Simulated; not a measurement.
## CaH2O2 (Portlandite): converging the G0W0 gap

Aim: see how the G0W0 gap of CaH2O2 (Portlandite) on PBEsol moves with empty bands and screening cutoff, and what each rung costs.

Calculated with an electronic-structure code; G0W0 on PBEsol, plane waves, PAW.

## (1) Starting point

It takes space group P-3m1 (No. 164, trigonal). Conventional cell: a = 3.589 Å, b = 3.589 Å, c = 4.911 Å, α = 90.00°, β = 90.00°, γ = 120.00°. Nearest to Ca lie 6 O at 2.36 Å. H has 1 O at 0.97 Å nearest. O has 1 H at 0.97 Å and 3 Ca at 2.36 Å nearest. Farther neighbours and most contacts between anions are not listed.

Geometry: measured cell, ions relaxed with PBEsol. The runs that relaxed it are not among those shown. The default PAW set here is soft_2. Its files were made with PBE.

## (2) 57 empty bands, screening to 60 eV

Now the one-shot GW correction: screening in the RPA, then the self-energy of the levels asked for.

input.yaml reads:

```yaml
crystal:
  lattice:
    - [3.589, 0.0, 0.0]
    - [-1.7945, 3.1081651742, 0.0]
    - [0.0, 0.0, 4.911]
  atoms:
    - { symbol: Ca, position: [0.0, 0.0, 0.0] }
    - { symbol: H, position: [0.3333333333, 0.6666666667, 0.5697504016] }
    - { symbol: H, position: [0.6666666667, 0.3333333333, 0.4302495984] }
    - { symbol: O, position: [0.3333333333, 0.6666666667, 0.7682643583] }
    - { symbol: O, position: [0.6666666667, 0.3333333333, 0.2317356417] }
kpoints:
  mp_grid: { grid: [6, 6, 4] }
hamiltonian:
  xc: pbesol
scf:
  occupations: { method: fixed }
gw:
  n_empty_bands: 57
  ecut_chi: 60
  qp_bands: [v2, c2]
  qp_kpoints: band_edges
  screening: { model: contour_deformation }
```

Launch:

```
dft run input.yaml --threads 3 --pin off --max-ram 92160MiB --backend cuda --events-out ev --progress --plain --runs-dir out --devices 1 --max-vram 13GiB
```

Numbers of over 12 decimals in the logs are rounded to 6 here.

What it wrote:

```text
GPUs: using 1 of 1 available (devices: 1).
Engine: dft, x86_64-unknown-linux-gnu
Pseudopotentials: kind: paw
Pseudopotential: Ca, paw, valence charge 10, recommended cutoff 420 eV (normal), Ca.paw
Pseudopotential: H, paw, valence charge 1, recommended cutoff 420 eV (normal), H.paw
Pseudopotential: O, paw, valence charge 6, recommended cutoff 420 eV (normal), O.paw
Functional definition: PBEsol
  exchange = pbesol_x
  correlation = pbesol_c
device memory: the entry about to start is reckoned to put 0.6 GiB on a device that reports 50.1 GiB free (of which the cap on the GPU budget leaves the run 13.0 GiB)
GPU FFT provider: cuFFT
GPU libraries: cuBLAS 13.8.2, cuFFT 12.4.0, cuSOLVER 12.3.4
Crystal: 5 atoms, lattice volume = 54.783 Å³
Basis set: ecut = 420 eV, 1055 PW (Γ)
Bands: 17, of which v1, the nominal top of the filled ones, is band 12 counted from 1 (11 counted from 0)
Symmetry: 12 space group operations
Space group: P-3m1 (ITA 164), of the structure as read, at distance tolerance 3.8e-5 Å
k-points: 24 of 144
Non-local potential: Ca, projectors of the file, l = 0: 3, l = 1: 2, l = 2: 2
Non-local potential: H, projectors of the file, l = 0: 2, l = 1: 1
Non-local potential: O, projectors of the file, l = 0: 2, l = 1: 2, l = 2: 1
PAW form: soft (Blöchl's): semilocal exchange-correlation on the pseudo side does not see the compensation charge
PAW frozen core: Ca, regenerated for the run's functional, and the local potential with it (the file was generated under x = pbe(κ = 0.804, μ = 0.219515), c = pbe(β = 0.066725))
PAW frozen core: O, regenerated for the run's functional, and the local potential with it (the file was generated under x = pbe(κ = 0.804, μ = 0.219515), c = pbe(β = 0.066725))
PAW one-centre angular grid: Ca, 110 points (default); XC on 64 Gauss nodes
PAW one-centre angular grid: H, 110 points (default); XC on 64 Gauss nodes
PAW one-centre angular grid: O, 110 points (default); XC on 64 Gauss nodes
Initial density: superposition of atomic densities (neutral atoms: chi_scale 0, normalization atom), corrected by the library's trained network
Initial wavefunctions: pseudopotential atomic-orbital guess
GPU buffer pool allocated for 20736 grid points (all kernels)
GPU transforms: local potential and band sums: pruned to the plane-wave sphere, on 24×24×36
Functional: x = pbesol(κ = 0.804, μ = 0.123457), c = pbesol(β = 0.046)
SCF iter   1: F=—  HF=-2951.267982 eV  |F-HF|=—  |Δ(HF+E_count)|=         —  Δρ=1.08e-2  dr2=5.16e-2  ethr=1.77e-3  ⟨swp⟩=4.5  Hψ=2042  notcnv=0  defer=51
preconditioner: auto → none  [insulator: Δε(μ)=3.911 eV  Ē_g=16.844 eV  n_scr=8 (ndim 8)  ℏωp=23.5 eV  f_vac=0.055  ε∞_Penn≈3.0]
SCF iter   2: F=—  HF=-2951.259928 eV  |F-HF|=—  |Δ(HF+E_count)|=   8.05e-3  Δρ=6.53e-3  dr2=1.68e-2  ethr=2.15e-4  ⟨swp⟩=2.1  Hψ=834  notcnv=0  defer=70
SCF iter   3: F=—  HF=-2951.255139 eV  |F-HF|=—  |Δ(HF+E_count)|=   4.79e-3  Δρ=1.52e-3  dr2=6.00e-4  ethr=7.01e-5  ⟨swp⟩=2.2  Hψ=611  notcnv=0  defer=72
SCF iter   4: F=—  HF=-2951.254970 eV  |F-HF|=—  |Δ(HF+E_count)|=   1.69e-4  Δρ=1.78e-4  dr2=1.88e-5  ethr=2.50e-6  ⟨swp⟩=2.8  Hψ=756  notcnv=0  defer=70
SCF iter   5: F=—  HF=-2951.254971 eV  |F-HF|=—  |Δ(HF+E_count)|=   8.92e-7  Δρ=8.33e-5  dr2=2.70e-6  ethr=7.83e-8  ⟨swp⟩=2.5  Hψ=673  notcnv=0  defer=40
SCF iter   6: F=—  HF=-2951.254971 eV  |F-HF|=—  |Δ(HF+E_count)|=   6.93e-7  Δρ=2.13e-5  dr2=1.27e-7  ethr=1.13e-8  ⟨swp⟩=2.1  Hψ=542  notcnv=0  defer=37
SCF iter   7: F=-2951.254972 eV  HF=-2951.254972 eV  |F-HF|=6.81e-9  |Δ(HF+E_count)|=   2.23e-7  Δρ=3.55e-6  dr2=4.00e-9  ethr=4.17e-10  ⟨swp⟩=9.5  Hψ=2398  notcnv=0
SCF 1 converged in 7 iterations: F = -2951.254972 eV  dr2 = 4.00e-9
  greatest PAW one-centre occupation: 0.996 electrons in one spin orbital (limit 2), on the Ca atom at site 0 (counted from 0), in its partial waves of l = 0
device memory: the entry about to start is reckoned to put 0.6 GiB on a device that reports 48.3 GiB free (of which the cap on the GPU budget leaves the run 13.0 GiB)
NSCF: frozen V_eff on 24 k-points, pencils in batches of 32, up to order 68
the band table was solved once the SCF had ended and its energy, with any forces and stress, was formed, with the checks that follow a solve (2185 applications of the Hamiltonian). They found nothing against the state; the energy, forces and stress were not computed again (output.eigenvalues in the input reference)
device memory: the entry about to start is reckoned to put 1.4 GiB on a device that reports 48.3 GiB free (of which the cap on the GPU budget leaves the run 13.0 GiB)
NSCF: frozen V_eff on 24 k-points, pencils in batches of 32, up to order 296
G₀W₀ screening: q 1/24
[... further progress lines ...]
SCF converged after 7 iterations
Free energy (F): -2951.254972 eV
Harris-Foulkes:  -2951.254972 eV  (|F-HF|=6.81e-9)
Internal energy: -2951.254972 eV  (E = F + TS)
E sigma→0 (E₀):  -2951.254972 eV
Fermi energy:    2.783506 eV
--- Per-component energies (eV) ---
  E_band       = -206.911704
  E_kinetic    = 656.616979
  E_local      = -1672.108621  (includes V_loc(G=0)·N_el)
  E_nonlocal   = 164.699024
  E_hartree    = 581.473815
  E_xc         = -299.641048
  E_vxc        = -380.804395  (∫ρ·V_xc dr)
  E_paw        = -1143.165970  (= ΣΔE_a)
  E_vpaw       = -138.266375  (= ΣTr[D̂ρ^β])
  E_aug_tail   = 0.002513  (compensation charges beyond the density's cutoff)
  E_ewald      = -1239.321034
  E_core_change = 0.189370  (= ΣΔE_core)
  E_smearing   = -0.000000  (= −TS)
  E_closure    = 0.000000  (closes the sum)
  Σ components = -2951.254972   (vs F -2951.254972, Δ=0.00e0)
--- Band table (eV; the first three rows and the last of 24) ---
  k-point 0: bands = [... 8 lower, 1.6393, 1.6393, 2.7835, 2.7835, 6.8109, 10.3419, 10.7349, 10.7349, ... 1 higher]
  k-point 1: bands = [... 8 lower, 1.7048, 1.7048, 2.6948, 2.6948, 7.4546, 10.1415, 10.6532, 10.6532, ... 1 higher]
  k-point 2: bands = [... 8 lower, 1.7840, 1.7840, 2.5929, 2.5929, 8.3416, 9.9333, 10.5746, 10.5746, ... 1 higher]
  k-point 23: bands = [... 8 lower, 1.6988, 1.6988, 1.7462, 1.9544, 10.6821, 10.6821, 10.9978, 11.6981, ... 1 higher]
--- G₀W₀: contour deformation, 5 samples at zero and on the imaginary axis and 2 off it, 144 q-points, 57 empty bands' worth ---
  eigenvalues of the whole cell's RPA ε∞ on this k-mesh (on a slab, of 1 + 4πα/V) = 2.4925, 2.7043, 2.7043; static W/v taken at q = 0 is 0.379941
  bands read: the sum over 69 bands ends inside a degenerate multiplet in 3 slots, whose members it reads at an even weight; the widest, k=0: bands 69 to 70 (counted from 1) at 1/2 each
  gw.qp_kpoints: band_edges: 20 of 24 stored k-points solved, in 1 pass; an edge of the gap read off the rows below is read off those points alone
    valence top: of the k-points left out ik 16 came nearest to being solved in a further pass, in band 12 (counted from 1, as in the quasiparticle table): it holds the edge there only if its correction is more favourable than any solved in that band by at least 0.509 eV; those differ by 0.131 eV
    conduction bottom: of the k-points left out ik 16 came nearest to being solved in a further pass, in band 13 (counted from 1, as in the quasiparticle table): it holds the edge there only if its correction is more favourable than any solved in that band by at least 2.233 eV; those differ by 1.311 eV
  `?` marks the rows in doubt; gw_qp.tsv's column doubts and the gw_qp event give each row's grounds
    ik  band        ε_KS         Σx   Σc(E_QP)       V_xc       Z   E_QP_lin       E_QP  E_QP is
     0    11      2.7835   -26.1358     4.6928   -20.2274  0.7785     1.5474     1.5680  root
     0    12      2.7835   -26.1358     4.6928   -20.2274  0.7785     1.5474     1.5680  root
     0    13      6.8109    -6.1677    -3.3080   -10.5755  0.8533     7.9205     7.9107  root
     0    14     10.3419    -7.7846    -4.5690   -15.0079  0.8248    13.1056    12.9961  root ?
     1    11      2.6948   -26.0197     4.7054   -20.0736  0.7778     1.4323     1.4541  root
     1    12      2.6948   -26.0197     4.7054   -20.0736  0.7778     1.4323     1.4541  root
     1    13      7.4546    -6.5493    -3.3129   -11.0696  0.8481     8.6749     8.6621  root
     1    14     10.1415    -6.5831    -4.3408   -13.2978  0.8325    12.5936    12.5153  root
     2    11      2.5929   -25.8983     4.7248   -19.9007  0.7770     1.2967     1.3202  root
     2    12      2.5929   -25.8983     4.7248   -19.9007  0.7770     1.2967     1.3202  root
     2    13      8.3416    -6.7823    -3.3654   -11.5083  0.8398     9.7212     9.7022  root
     2    14      9.9333    -6.0116    -4.1990   -12.3861  0.8369    12.1698    12.1087  root
     3    11      2.1915   -24.5800     4.4958   -18.7726  0.7780     0.8541     0.8800  root
     3    12      2.6592   -25.9271     4.6836   -20.0104  0.7779     1.4047     1.4263  root
     3    13      7.5725    -7.3246    -3.1692   -11.7317  0.8446     8.8238     8.8104  root
     3    14      9.8219    -6.7645    -4.0850   -13.0797  0.8366    12.1135    12.0521  root
     4    11      2.3265   -25.1581     4.5917   -19.2716  0.7776     1.0070     1.0319  root
     4    12      2.4777   -25.6379     4.6921   -19.6648  0.7768     1.1727     1.1968  root
     4    13      8.0226    -7.1213    -3.2702   -11.7035  0.8424     9.3509     9.3347  root
     4    14      9.7304    -6.5137    -4.1737   -12.9694  0.8373    12.0776    12.0125  root
     5    11      2.3000   -25.3942     4.6745   -19.4068  0.7764     0.9613     0.9872  root
     5    12      2.5153   -25.7637     4.7090   -19.7731  0.7769     1.2097     1.2338  root
     5    13      8.5179    -6.7063    -3.4392   -11.5916  0.8402     9.9857     9.9639  root
     5    14     10.1016    -6.8195    -4.4157   -13.7319  0.8320    12.6856    12.5982  root
     6    11      2.1812   -24.9813     4.6092   -19.0481  0.7766     0.8306     0.8573  root
[...]
21    11      1.5407   -24.0144     4.5890   -18.0078  0.7733     0.0892     0.1232  root
    21    12      2.5782   -25.9301     4.7199   -19.9291  0.7777     1.2733     1.2971  root
    21    13      9.5701    -6.3770    -3.9333   -12.3518  0.8353    11.6646    11.6116  root
    21    14      9.8568    -7.8251    -3.8677   -13.8082  0.8307    12.0280    11.9723  root
    22    11      1.6215   -24.2683     4.6134   -18.2646  0.7733     0.1990     0.2312  root
    22    12      2.3638   -25.5060     4.7017   -19.4765  0.7768     1.0095     1.0360  root
    22    13     10.0368    -6.5703    -4.0930   -12.8303  0.8313    12.2692    12.2038  root
    22    14     10.1842    -7.9052    -4.0379   -14.1874  0.8276    12.4963    12.4284  root
```

Elapsed: 18 s, on 1 × NVIDIA H100 80GB HBM3 (shared by 6 runs) with 3 threads of AMD EPYC 7R13 (Zen 3), shared host; peak memory 1 GiB.

Reading the cycles: dr2 is the Hartree energy of the density residual (eV), the measure of convergence; HF is the Harris–Foulkes estimate of the energy, which meets the free energy F at convergence.

Numbers from this step:

```yaml
bands_summed: 69
rpa_eps_infinity_on_this_mesh_eigenvalues: 2.492, 2.704, 2.704
plane_waves_in_the_screening_matrix: 55
q_points_in_the_mesh: 144
g0w0_gap_on_the_mesh: 6.343 eV
k_of_the_valence_top: 0, 0, 0
k_of_the_conduction_bottom: 0, 0, 0
starting_gap_on_the_mesh: 4.027 eV
z_at_the_valence_top: 0.7785
z_at_the_conduction_bottom: 0.8533
least_direct_g0w0_gap_on_the_computed_points: 6.343 eV
```

The gap on the mesh goes from 4.03 eV to 6.34 eV, a correction of +2.32 eV. Between the two edge states, bare exchange in place of the xc potential would open the gap by 10.32 eV, and correlation takes back 8.00 eV.

## (3) 163 empty bands, screening to 120 eV

Bands and screening cutoff are moved together, since each hides the error of the other.

input.yaml, as its differences from that of step 2:

```diff
@@ -18,4 +18,4 @@
 gw:
-  n_empty_bands: 57
-  ecut_chi: 60
+  n_empty_bands: 163
+  ecut_chi: 120
   qp_bands: [v2, c2]
```

What it wrote:

```text
GPUs: using 1 of 1 available (devices: 1).
[...]
GPU FFT provider: cuFFT
GPU libraries: cuBLAS 13.8.2, cuFFT 12.4.0, cuSOLVER 12.3.4
Crystal: 5 atoms, lattice volume = 54.783 Å³
Basis set: ecut = 420 eV, 1055 PW (Γ)
Bands: 17, of which v1, the nominal top of the filled ones, is band 12 counted from 1 (11 counted from 0)
Symmetry: 12 space group operations
[...]
k-points: 24 of 144
[...]
GPU buffer pool allocated for 20736 grid points (all kernels)
[...]
SCF iter   1: F=—  HF=-2951.267982 eV  |F-HF|=—  |Δ(HF+E_count)|=         —  Δρ=1.08e-2  dr2=5.16e-2  ethr=1.77e-3  ⟨swp⟩=4.5  Hψ=2042  notcnv=0  defer=51
[...]
SCF iter   7: F=-2951.254972 eV  HF=-2951.254972 eV  |F-HF|=6.81e-9  |Δ(HF+E_count)|=   2.23e-7  Δρ=3.55e-6  dr2=4.00e-9  ethr=4.17e-10  ⟨swp⟩=9.5  Hψ=2398  notcnv=0
SCF 1 converged in 7 iterations: F = -2951.254972 eV  dr2 = 4.00e-9
[...]
NSCF: frozen V_eff on 24 k-points, pencils in batches of 32, up to order 68
[...]
NSCF: frozen V_eff on 24 k-points
G₀W₀ screening: q 1/24
[... further progress lines ...]
SCF converged after 7 iterations
Free energy (F): -2951.254972 eV
[...]
Internal energy: -2951.254972 eV  (E = F + TS)
E sigma→0 (E₀):  -2951.254972 eV
Fermi energy:    2.783506 eV
[...]
--- Band table (eV; the first three rows and the last of 24) ---
  k-point 0: bands = [... 8 lower, 1.6393, 1.6393, 2.7835, 2.7835, 6.8109, 10.3419, 10.7349, 10.7349, ... 1 higher]
  k-point 1: bands = [... 8 lower, 1.7048, 1.7048, 2.6948, 2.6948, 7.4546, 10.1415, 10.6532, 10.6532, ... 1 higher]
  k-point 2: bands = [... 8 lower, 1.7840, 1.7840, 2.5929, 2.5929, 8.3416, 9.9333, 10.5746, 10.5746, ... 1 higher]
  k-point 23: bands = [... 8 lower, 1.6988, 1.6988, 1.7462, 1.9544, 10.6821, 10.6821, 10.9978, 11.6981, ... 1 higher]
[...]
0    11      2.7835   -26.1358     4.4435   -20.2274  0.7709     1.2883     1.3186  root
     0    12      2.7835   -26.1358     4.4435   -20.2274  0.7709     1.2883     1.3186  root
     0    13      6.8109    -6.1677    -3.3748   -10.5755  0.8508     7.8523     7.8439  root
     0    14     10.3419    -7.7846    -4.8162   -15.0079  0.8227    12.8333    12.7488  root
     1    11      2.6948   -26.0197     4.4603   -20.0736  0.7703     1.1771     1.2090  root
     1    12      2.6948   -26.0197     4.4603   -20.0736  0.7703     1.1771     1.2090  root
     1    13      7.4546    -6.5493    -3.4177   -11.0696  0.8456     8.5676     8.5572  root
     1    14     10.1415    -6.5831    -4.5638   -13.2978  0.8311    12.3531    12.2924  root
[...]
22    11      1.6215   -24.2683     4.3960   -18.2646  0.7671    -0.0304     0.0137  root
    22    12      2.3638   -25.5060     4.4684   -19.4765  0.7697     0.7652     0.8027  root
    22    13     10.0368    -6.5703    -4.2952   -12.8303  0.8300    12.0524    12.0016  root
    22    14     10.1842    -7.9052    -4.2652   -14.1874  0.8249    12.2529    12.2011  root
```

It took 37 s on 1 × NVIDIA H100 80GB HBM3 (shared by 6 runs) with 3 threads; peak memory 1.2 GiB.

This step gave:

- bands summed: 175
- RPA ε∞ on this mesh (eigenvalues): 2.467, 2.665, 2.665
- plane waves in the screening matrix: 183
- q-points in the mesh: 144
- G0W0 gap on the mesh: 6.525 eV
- k of the valence top: 0, 0, 0
- k of the conduction bottom: 0, 0, 0
- starting gap on the mesh: 4.027 eV
- Z at the valence top: 0.7709
- Z at the conduction bottom: 0.8508
- least direct G0W0 gap on the computed points: 6.525 eV

Against the run with 6×6×4 mesh, 57 empty bands, screening to 60 eV, the gap moves by +0.18 eV.

## (4) 351 empty bands, screening to 200 eV

input.yaml, as its differences from that of step 3:

```diff
@@ -18,4 +18,4 @@
 gw:
-  n_empty_bands: 163
-  ecut_chi: 120
+  n_empty_bands: 351
+  ecut_chi: 200.0
   qp_bands: [v2, c2]
```

What it wrote:

```text
GPUs: using 1 of 1 available (devices: 1).
[...]
GPU FFT provider: cuFFT
GPU libraries: cuBLAS 13.8.2, cuFFT 12.4.0, cuSOLVER 12.3.4
Crystal: 5 atoms, lattice volume = 54.783 Å³
Basis set: ecut = 420 eV, 1055 PW (Γ)
Bands: 17, of which v1, the nominal top of the filled ones, is band 12 counted from 1 (11 counted from 0)
Symmetry: 12 space group operations
[...]
k-points: 24 of 144
[...]
1    14     10.1415    -6.5831    -4.6697   -13.2978  0.8302    12.2402    12.1865  root
[...]
22    11      1.6215   -24.2683     4.2087   -18.2646  0.7637    -0.2304    -0.1736  root
    22    12      2.3638   -25.5060     4.2575   -19.4765  0.7659     0.5417     0.5917  root
    22    13     10.0368    -6.5703    -4.3984   -12.8303  0.8292    11.9430    11.8984  root
    22    14     10.1842    -7.9052    -4.3911   -14.1874  0.8236    12.1196    12.0753  root
[key lines of the parts left out:]
SCF converged after 7 iterations
Free energy (F): -2951.254972 eV
Fermi energy:    2.783506 eV
```

The job ended after 59 s (1 × NVIDIA H100 80GB HBM3 (shared by 6 runs) with 3 threads; peak memory 1.7 GiB).

This step gave:

```
bands summed                                 : 363
RPA ε∞ on this mesh (eigenvalues)            : 2.458, 2.661, 2.661
plane waves in the screening matrix          : 329
G0W0 gap on the mesh                         : 6.698 eV
k of the valence top                         : 0, 0, 0
k of the conduction bottom                   : 0, 0, 0
starting gap on the mesh                     : 4.027 eV
least direct G0W0 gap on the computed points : 6.698 eV
```

Against the run with 6×6×4 mesh, 163 empty bands, screening to 120 eV, the gap moves by +0.17 eV.

## (5) Changing the k mesh: 6×6×2 mesh, 163 empty bands, screening to 120 eV

Only the mesh changes. It samples the long-range screening, which converges on its own terms. Bands and cutoff differ from the step before, so it is read against an earlier run that matches them.

input.yaml, as its differences from that of step 4:

```diff
@@ -12,3 +12,3 @@
 kpoints:
-  mp_grid: { grid: [6, 6, 4] }
+  mp_grid: { grid: [6, 6, 2] }
 hamiltonian:
@@ -18,4 +18,4 @@
 gw:
-  n_empty_bands: 351
-  ecut_chi: 200.0
+  n_empty_bands: 163
+  ecut_chi: 120
   qp_bands: [v2, c2]
```

What it wrote:

```text
GPUs: using 1 of 1 available (devices: 1).
[...]
GPU FFT provider: cuFFT
GPU libraries: cuBLAS 13.8.2, cuFFT 12.4.0, cuSOLVER 12.3.4
Crystal: 5 atoms, lattice volume = 54.783 Å³
Basis set: ecut = 420 eV, 1055 PW (Γ)
Bands: 17, of which v1, the nominal top of the filled ones, is band 12 counted from 1 (11 counted from 0)
Symmetry: 12 space group operations
[...]
k-points: 14 of 72
[...]
1    14      9.9332    -6.0018    -4.4108   -12.3860  0.8358    11.9541    11.9066  root
[...]
12    11      1.5405   -24.0189     4.3869   -18.0079  0.7667    -0.1301    -0.0836  root
    12    12      2.5779   -25.9296     4.4790   -19.9291  0.7700     1.0220     1.0564  root
    12    13      9.5700    -6.3717    -4.1396   -12.3518  0.8332    11.4526    11.4106  root
    12    14      9.8566    -7.8213    -4.0936   -13.8083  0.8273    11.7931    11.7500  root
[key lines of the parts left out:]
SCF converged after 7 iterations
Free energy (F): -2951.255661 eV
Fermi energy:    2.783227 eV
```

It took 16 s on 1 × NVIDIA H100 80GB HBM3 (shared by 6 runs) with 3 threads; peak memory 1.1 GiB; 25 s of CPU time.

This step gave:

```
bands summed                                 : 175
RPA ε∞ on this mesh (eigenvalues)            : 2.457, 2.673, 2.673
plane waves in the screening matrix          : 183
G0W0 gap on the mesh                         : 6.513 eV
k of the valence top                         : 0, 0, 0
k of the conduction bottom                   : 0, 0, 0
starting gap on the mesh                     : 4.028 eV
least direct G0W0 gap on the computed points : 6.513 eV
```

Against the run with 6×6×4 mesh, 163 empty bands, screening to 120 eV, the gap moves by −0.012 eV.

(Part 1 of 2 ends here.)

[Paths, hosts, dates, memory and timing lines, banners, echoed tables and standing remarks are left out of the program output.]

[Logs are printed without paths, hosts, clocks, repeated set-up lines and the standing remarks that a program may print on its own settings, such as how far it seeks lower states.]

[Runs of the session that timed out or met a known fault of the program may be left out.]

[Cells called generated may have been cut or substituted from an entry of the Crystallography Open Database or the Materials Project.]

[Hosts, paths, dates, database ids (printed as entryN), source tags and the programs' standing remarks are cut or masked in the printed files.]
